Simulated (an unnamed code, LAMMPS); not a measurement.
# Liquid mixture of tetramethylsilane and dimethyl sulfoxide at 300 K (95 atoms): cheaper and dearer calculations compared

Aim: see how far forces, energy, pressure and gap of liquid mixture of tetramethylsilane and dimethyl sulfoxide at 300 K (95 atoms) move when the settings change, and what each change costs. A setting counts as converged where the r.m.s. difference of forces stays under 1 % of the r.m.s. force.

Method: Kohn-Sham DFT, PBE+D3(BJ), PAW (set soft_2), plane waves, in the unnamed code.

Report form: the programs' logs are mostly left out.

## (1) The structure

The cell holds 95 atoms: 22 C, 5 Si, 66 H, 1 S and 1 O. Its edges and angles: a = 10.756 Å, b = 10.756 Å, c = 10.756 Å, α = 90.0°, β = 90.0°, γ = 90.0°. 5 tetramethylsilane, 1 dimethyl sulfoxide placed at random, at 0.693 g/cm³; overlaps pushed apart, then 10 ps at 450 K with MMFF94 bonds, angles, torsions, charges and radii (Halgren, J. Comput. Chem. 17, 490 (1996)) in harmonic and 12-6 forms. Snapshot after 20 ps at 300 K and fixed volume.

Limits known from the start: The network of contacts between molecules at the start is that of the classical potential that made the cell, and needn't be the one that DFT or experiment would give. The density was typed from a rule of thumb and may lie off the real one at this temperature. Only the Γ point is sampled in the main run, in a cell whose shortest periodic width is 11 Å.

## (2) How the cell was made

A classical potential supplies the starting structure, since it reaches far longer times than DFT.

This step: classical MD, MMFF94 bonds, angles, torsions, charges and radii (Halgren, J. Comput. Chem. 17, 490 (1996)) in harmonic and 12-6 forms (LAMMPS 22 Jul 2025 - Update 4).

in.lmp reads:

```
# liquid mixture of tetramethylsilane and dimethyl sulfoxide
units real
atom_style full
boundary p p p
bond_style harmonic
angle_style harmonic
dihedral_style opls
improper_style harmonic
special_bonds lj 0 0 0.5 coul 0 0 0.75
read_data data.lmp
neigh_modify delay 0 every 1 check yes one 4000
comm_modify cutoff 12.0
timestep 0.5
thermo_style custom step time temp pe press density
thermo_modify norm yes
# push overlapping molecules apart
pair_style soft 2.6
pair_coeff * * 0.0
variable a equal ramp(1,60)
fix ad all adapt 1 pair soft a * * v_a
velocity all create 450 679610 mom yes dist gaussian
fix lim all nve/limit 0.03
fix lan all langevin 450 450 50 679611 zero yes
thermo 1000
run 3000 post no
unfix ad
pair_style lj/cut/coul/long 9.0
pair_modify mix arithmetic tail yes
pair_coeff 1 1 0.0678 3.3680   # C
pair_coeff 2 2 0.2508 4.1360   # Si
pair_coeff 3 3 0.0216 2.5400   # H
pair_coeff 4 4 0.2681 3.6400   # S
pair_coeff 5 5 0.0763 2.9870   # O
kspace_style pppm 1.0e-4
# [... 17 lines left out ...]
compute msd all msd com yes
thermo 5000
fix md all nvt temp 300 300 100
run 20000 post no
print "== T300: mean square displacement over the hold $(c_msd[4]:%.2f) A^2"
unfix md
uncompute msd
write_dump all custom T300.dump id type xs ys zs modify sort id
```

Command:

```
$ lmp -in in.lmp -log none -nocite
```

The input also reads data.lmp (atoms, bonds and types; not printed here).

## (3) Plane-wave single point

The first run fixes the reference, at a cutoff of 420 eV.

input.yaml reads:

```yaml
crystal:
  lattice:
    - [10.75553, 0.0, 0.0]
    - [0.0, 10.75553, 0.0]
    - [0.0, 0.0, 10.75553]
  atoms:
    - { symbol: C, position: [0.72646, 0.84, 0.76147] }
    - { symbol: Si, position: [0.62021, 0.96459, 0.81106] }
    - { symbol: C, position: [0.6343, 0.09459, 0.6936] }
    - { symbol: C, position: [0.64614, 0.01636, 0.96756] }
    - { symbol: C, position: [0.47146, 0.88199, 0.80264] }
    - { symbol: H, position: [0.70866, 0.76249, 0.8224] }
    - { symbol: H, position: [0.81951, 0.87289, 0.77937] }
    - { symbol: H, position: [0.72131, 0.80634, 0.66291] }
    - { symbol: H, position: [0.56263, 0.16842, 0.71075] }
    - { symbol: H, position: [0.61801, 0.06685, 0.60002] }
    - { symbol: H, position: [0.72505, 0.13821, 0.68776] }
    - { symbol: H, position: [0.61282, 0.94195, 0.02926] }
    - { symbol: H, position: [0.73727, 0.02704, 0.0096] }
    - { symbol: H, position: [0.5987, 0.10308, 0.99229] }
    - { symbol: H, position: [0.46483, 0.82412, 0.88729] }
    - { symbol: H, position: [0.45576, 0.82926, 0.71818] }
    - { symbol: H, position: [0.39024, 0.93564, 0.80811] }
    - { symbol: C, position: [0.28997, 0.79454, 0.28257] }
    - { symbol: Si, position: [0.39741, 0.87081, 0.38567] }
    - { symbol: C, position: [0.48227, 0.74026, 0.43858] }
    - { symbol: C, position: [0.32676, 0.94305, 0.5203] }
    - { symbol: C, position: [0.49722, 0.97531, 0.29868] }
    - { symbol: H, position: [0.29594, 0.83438, 0.185] }
    - { symbol: H, position: [0.18986, 0.81523, 0.30426] }
    - { symbol: H, position: [0.30655, 0.69305, 0.28106] }
    - { symbol: H, position: [0.52528, 0.68148, 0.37101] }
    - { symbol: H, position: [0.41951, 0.68216, 0.48644] }
    - { symbol: H, position: [0.56352, 0.75615, 0.49758] }
    - { symbol: H, position: [0.2502, 0.99825, 0.49507] }
    - { symbol: H, position: [0.30278, 0.87141, 0.58746] }
    - { symbol: H, position: [0.39452, 0.01018, 0.56367] }
    - { symbol: H, position: [0.58249, 0.9921, 0.35022] }
    - { symbol: H, position: [0.46342, 0.0708, 0.2692] }
    - { symbol: H, position: [0.51808, 0.94054, 0.20939] }
    - { symbol: C, position: [0.25672, 0.30319, 0.65009] }
    - { symbol: Si, position: [0.2995, 0.37711, 0.4994] }
    - { symbol: C, position: [0.26997, 0.26875, 0.36694] }
    - { symbol: C, position: [0.45815, 0.41507, 0.51537] }
    - { symbol: C, position: [0.20045, 0.51862, 0.48199] }
    - { symbol: H, position: [0.29596, 0.20849, 0.66697] }
    - { symbol: H, position: [0.16123, 0.28049, 0.64261] }
    - { symbol: H, position: [0.26092, 0.35664, 0.73683] }
    - { symbol: H, position: [0.1846, 0.21598, 0.36349] }
    - { symbol: H, position: [0.35388, 0.21449, 0.34834] }
    - { symbol: H, position: [0.2504, 0.33435, 0.29128] }
    - { symbol: H, position: [0.51507, 0.35772, 0.57585] }
    - { symbol: H, position: [0.4994, 0.40667, 0.42588] }
    - { symbol: H, position: [0.47234, 0.50831, 0.5463] }
    - { symbol: H, position: [0.17624, 0.5451, 0.38282] }
    - { symbol: H, position: [0.24343, 0.60276, 0.52412] }
    - { symbol: H, position: [0.11372, 0.50738, 0.53374] }
    - { symbol: C, position: [0.68303, 0.31795, 0.21742] }
    - { symbol: Si, position: [0.79747, 0.3722, 0.33042] }
    - { symbol: C, position: [0.75211, 0.52372, 0.38412] }
    - { symbol: C, position: [0.95117, 0.38745, 0.26536] }
    - { symbol: C, position: [0.79695, 0.27288, 0.47524] }
    - { symbol: H, position: [0.6813, 0.37739, 0.13484] }
    - { symbol: H, position: [0.59205, 0.31291, 0.25068] }
    - { symbol: H, position: [0.69961, 0.22024, 0.19099] }
    - { symbol: H, position: [0.72943, 0.5921, 0.30704] }
    - { symbol: H, position: [0.8187, 0.56884, 0.44447] }
    - { symbol: H, position: [0.67353, 0.52231, 0.44492] }
    - { symbol: H, position: [0.01516, 0.44105, 0.32496] }
    - { symbol: H, position: [0.98685, 0.29577, 0.24388] }
    - { symbol: H, position: [0.95523, 0.43374, 0.17591] }
    - { symbol: H, position: [0.82198, 0.1786, 0.46383] }
    - { symbol: H, position: [0.70439, 0.26904, 0.51463] }
    - { symbol: H, position: [0.86558, 0.30777, 0.54834] }
    - { symbol: C, position: [0.4113, 0.47684, 0.13444] }
    - { symbol: Si, position: [0.47456, 0.5039, 0.97489] }
    - { symbol: C, position: [0.34694, 0.57683, 0.88378] }
    - { symbol: C, position: [0.50787, 0.35402, 0.91762] }
    - { symbol: C, position: [0.62112, 0.60006, 0.981] }
    - { symbol: H, position: [0.44287, 0.39191, 0.17928] }
    - { symbol: H, position: [0.3121, 0.47395, 0.1302] }
    - { symbol: H, position: [0.42864, 0.55174, 0.19574] }
    - { symbol: H, position: [0.26692, 0.52635, 0.89644] }
    - { symbol: H, position: [0.37475, 0.58049, 0.78518] }
    [... 11 atom lines left out ...]
    - { symbol: H, position: [0.78867, 0.77113, 0.31277] }
    - { symbol: H, position: [0.94977, 0.80815, 0.33235] }
    - { symbol: H, position: [0.83174, 0.8968, 0.41649] }
    - { symbol: H, position: [0.00479, 0.03725, 0.3334] }
    - { symbol: H, position: [0.9923, 0.10543, 0.18066] }
    - { symbol: H, position: [0.07925, 0.97031, 0.19434] }
kpoints:
  mp_grid: { grid: [1, 1, 1] }
hamiltonian:
  xc: pbe
  dispersion: d3bj
scf:
  occupations: { method: gaussian, width: 0.05 }
output:
  forces: true
  stress: true
  populations: true
  dos:
    method: { smearing: { sigma: 0.08 } }
    de: 0.1
    projected: { site_lists: { C: [C], H: [H], O: [O], S: [S], Si: [Si] } }
  eigenvalues: true
  write_density: true
  write_potential: true
  volumetric_format: npy
```

Command:

```
$ dft run input.yaml --threads 4 --pin off --max-ram 8192MiB --backend cpu --events-out ev --progress --plain --runs-dir out
```

Wall time 7.5 s (4 threads of Arm Neoverse V2, shared host); peak memory 1.1 GiB; 28 s of CPU time.

The program notes that the exchange-correlation potential is rough where the density is thin.

Numbers from this run:

| Property | Result |
| --- | --- |
| free energy | -11235.7520 eV |
| free energy per atom | -118.2711 eV/atom |
| SCF cycles | 9 |
| pressure | 3.402 GPa |
| r.m.s. force component | 0.81 eV/Å |
| longest force | 3.159 eV/Å |
| Fermi energy | 0.1663 eV |
| gap (highest filled to lowest empty level) | 4.127 eV |
| spilling of the projection | 0.01411 |

The r.m.s. force component of 0.81 eV/Å and the pressure of 3.4 GPa set the scale for the differences below.

## (4) R2SCAN+rVV10 (500 eV)

The model changes to r2SCAN+rVV10: the semilocal functional is swapped along with the treatment of dispersion, so the differences belong to both. Besides, the cutoff goes from 420 to 500 eV.

This step: Kohn-Sham DFT, r2SCAN+rVV10, PAW (set soft_2), plane waves (unnamed code).

input.yaml, the sections that differ from step 3:

```yaml
hamiltonian:
  xc: r2scan
  dispersion: rvv10
output:
  forces: true
  stress: true
  populations: true
  dos:
    method: { smearing: { sigma: 0.1 } }
    de: 0.1
    projected: { site_lists: { C: [C], H: [H], O: [O], S: [S], Si: [Si] } }
  eigenvalues: true
# crystal, kpoints, scf: as in step 3
```

It took 91 s on 4 threads; peak memory 4 GiB.

Keys that differ from the reference: hamiltonian.dispersion = "rvv10" and hamiltonian.xc = "r2scan".

Forces differ from the reference by 111 meV/Å r.m.s., 14 % of their size; the pressure by -0.96 GPa and the gap by +0.53 eV. It took 91 s and 9 cycles; the reference's time can't be set against it, since the two runs asked for unlike analyses.

## (5) Cutoff 600 eV

The basis is enlarged, to see how much basis error the reference still holds. It goes from 420 to 600 eV.

This step: Kohn-Sham DFT, PBE+D3(BJ), PAW (set soft_2), plane waves (unnamed code).

input.yaml, the sections that differ from step 4:

```yaml
hamiltonian:
  xc: pbe
  dispersion: d3bj
output:
  forces: true
  stress: true
  populations: true
  dos:
    method: { smearing: { sigma: 0.08 } }
    de: 0.1
    projected: { site_lists: { C: [C], H: [H], O: [O], S: [S], Si: [Si] } }
  eigenvalues: true
basis:
  ecutwfc: "600 eV"
# crystal, kpoints, scf: as in step 4
```

It took 13 s on 4 threads; peak memory 1.8 GiB; 46 s of CPU time.

Forces differ from the reference by 5.4 meV/Å r.m.s., 0.67 % of their size, within a tolerance of 1 %; the energy by -2.6 meV/atom and the pressure by -0.030 GPa. It took 13 s and 9 cycles; the reference's time can't be set against it, since the two runs asked for unlike analyses.

## (6) K-mesh 2×2×2

Large cells are often run on few k-points; this run checks whether the reference had enough.

input.yaml, the sections that differ from step 5:

```yaml
kpoints:
  mp_grid: { grid: [2, 2, 2] }
output:
  forces: true
  stress: true
  populations: intrinsic
  dos:
    method: { smearing: { sigma: 0.08 } }
    de: 0.1
    projected: { site_lists: { C: [C], H: [H], O: [O], S: [S], Si: [Si] } }
  eigenvalues: true
# crystal, hamiltonian, scf: as in step 5
# basis: removed
```

Wall time 54 s (4 threads); peak memory 4.9 GiB; 3.5 min of CPU time.

Forces differ from the reference by 2.4 meV/Å r.m.s., 0.30 % of their size, well within a tolerance of 1 %; the energy by -0.28 meV/atom and the gap by -0.015 eV. It took 54 s and 9 cycles; the reference's time can't be set against it, since the two runs asked for unlike analyses.

## (7) Functional r2SCAN+D3(BJ) (500 eV)

The meta-GGA r2SCAN uses the kinetic energy density as well as the density and its gradient. Besides, the parameters of the dispersion term change with the functional and the cutoff goes from 420 to 500 eV.

This step: Kohn-Sham DFT, r2SCAN+D3(BJ), PAW (set soft_2), plane waves (unnamed code).

input.yaml, as its differences from that of step 6:

```diff
@@ -8,5 +8,5 @@
 kpoints:
-  mp_grid: { grid: [2, 2, 2] }
+  mp_grid: { grid: [1, 1, 1] }
 hamiltonian:
-  xc: pbe
+  xc: r2scan
   dispersion: d3bj
```

Wall time 26 s (4 threads); peak memory 2.9 GiB; 1.7 min of CPU time.

Notices of the run: dispersion damping borrowed.

Forces differ from the reference by 126 meV/Å r.m.s., 16 % of their size; the pressure by -1.1 GPa and the gap by +0.64 eV. It took 26 s and 9 cycles; the reference's time can't be set against it, since the two runs asked for unlike analyses.

## (8) The ladder side by side

Each row is set against the plane-wave reference (Kohn-Sham DFT, PBE+D3(BJ), PAW (set soft_2), plane waves; r.m.s. force component 0.810 eV/Å). Energies are set beside the reference only for runs with its functional, potentials and electron count. The program adds a Pulay correction for the finite basis to its stress, so pressure follows the cutoff otherwise than in a code without one. Times are for 4 threads of Arm Neoverse V2, shared host. The reference's time includes grids, which some other runs skip.

```
                              run  Δ force, r.m.s. (meV/Å)  share of r.m.s. force (%)  Δ energy (meV/atom)  Δ pressure (GPa)  Δ gap (eV)  cycles   time  host memory (GiB)
                        reference                        -                          -                    -                 -           -       9  7.5 s                1.1
            r2SCAN+rVV10 (500 eV)                      111                       13.7                    -            -0.961       0.527       9   91 s                4.0
                    cutoff 600 eV                     5.44                      0.671                -2.60           -0.0297      4.0e-4       9   13 s                1.8
                     k-mesh 2×2×2                     2.40                      0.296               -0.275           -0.0039     -0.0152       9   54 s                4.9
functional r2SCAN+D3(BJ) (500 eV)                      126                       15.6                    -             -1.08       0.637       9   26 s                2.9
```

## (9) The reference in detail

The comparisons rest on this run, so its electronic structure is set out here.

Length of the force by element:

```
element  coordination  atoms  mean length of the force (eV/Å)  spread  least   most
      C           all     22                             1.85   0.720  0.396   3.16
      H           all     66                            0.945   0.545  0.191   2.95
      O           all      1                             1.18       0   1.18   1.18
      S           all      1                            0.882       0  0.882  0.882
     Si           all      5                             1.88   0.642  0.898   2.43
```

Löwdin charges by element (they lack the spilled electrons, 0.028 e an atom on average):

```
element  coordination  atoms  mean charge (e)  spread   least    most
      C           all     22           -0.776  0.0572  -0.819  -0.593
      H           all     66            0.198  0.0125   0.164   0.229
      O           all      1           -0.782       0  -0.782  -0.782
      S           all      1             1.23       0    1.23    1.23
     Si           all      5             1.23   0.017    1.22    1.27
```

States in the cell by windows of 1 eV, zero at the Fermi level; the larger projections on atomic orbitals stand beside the total:

```
from (eV)  to (eV)  total   C p   H s  Si p   C s
      -18      -17    0.0   0.0   0.0   0.0   0.0
      -17      -16    2.0   0.1   0.4   0.0   0.7
      -16      -15    0.0   0.0   0.0   0.0   0.0
      -15      -14   12.0   0.2   3.9   0.0   5.8
      -14      -13   28.0   0.4  10.3   2.2  14.5
      -13      -12    2.0   0.0   0.8   0.1   1.1
      -12      -11    2.0   0.4   0.4   0.0   0.3
      -11       -9    0.0   0.0   0.0   0.0   0.0
       -9       -8    8.1   4.4   1.6   0.0   0.1
       -8       -7   17.6   9.9   4.6   0.5   0.2
       -7       -6   42.6  24.6  13.8   1.5   0.1
       -6       -5   33.8  19.9  12.8   0.3   0.1
       -5       -4    6.6   3.6   1.0   0.8   0.2
       -4       -3   25.3  16.9   3.3   4.0   0.8
       -3       -2    3.8   0.5   0.1   0.0   0.1
       -2       -1    0.3   0.0   0.0   0.0   0.0
       -1        1    0.0   0.0   0.0   0.0   0.0
        1        2    0.3   0.0   0.1   0.0   0.1
        2        3    5.5   0.3   1.3   0.1   0.8
        3        4   20.2   1.9   6.1   1.2   2.3
        4        5   30.6   3.8   8.5   2.9   2.5
```

The curve was stored every 0.100 eV, coarse against its broadening of 0.08 eV, so these counts are rough.

Between -22 and -18 eV lie 2 more states.

The levels nearest the highest filled one (over half full), pooled over k-points and spins:

```
level less the highest filled one (eV)  occupation
                                 -1.36           2
                                 -1.32           2
                                 -1.24           2
                                 -1.03           2
                                -0.834           2
                                     0           2
                                  4.13           0
                                  4.61           0
                                  5.00           0
                                  5.18           0
                                  5.26           0
                                  5.34           0
```

Electrostatic potential energy in the ac plane at fractional y = 0.372, with atoms of Si and H and C within 0.2 Å of it. With pseudopotentials it is smooth inside the atoms' cores, unlike the true potential.

Ten even steps from '0' (-42 eV) to '9' (4 eV), each cell a mean:
```
999999999999986468999999999999
999999999999971016999999999999
999999999999972024589999999999
999999999999998773389999999999
999999999999999999999999999999
999999955899999999999999999999
999999843899999999999999999999
999999988999999999999999999999
999999878899999999999999999999
999999987789997359999999999999
999999852137754269999999999999
999999720005621689999999999999
999999730005766799999999999999
999999874358987689999988789999
999999998889998899999852147999
999999999999999999999710005888
799999978999999999998720015412
599999988999999999987764367200
799999999999878999874588888623
999999999999726999985689999988
999999999999988999970389999999
999999999999999999986799999999
999999999999999999999999999999
999999999999999999999999999999
```
Columns run along a (10.8 Å; values clipped at the 3rd and 97th percentile), rows up along c (10.8 Å). Atoms in or near the plane, at fractional coordinates: Si at (0.30, 0.50), H at (0.26, 0.74), H at (0.52, 0.58), Si at (0.80, 0.33), C at (0.95, 0.27), H at (0.68, 0.13), C at (0.51, 0.92), H at (0.59, 0.86).

[end of part 1 of 2]

[Logs are printed without paths, hosts, clocks, repeated set-up lines and the standing remarks that a program may print on its own settings, such as how far it seeks lower states.]

[Hosts, paths, dates, database ids (printed as entryN), source tags and the programs' standing remarks are cut or masked in the printed files.]

[The MMFF94 radii named for the starting cell were scaled by 0.96; in molecules described by MMFF94, hydrogen bound to N, O or S took a small fixed 12-6 site in their place.]
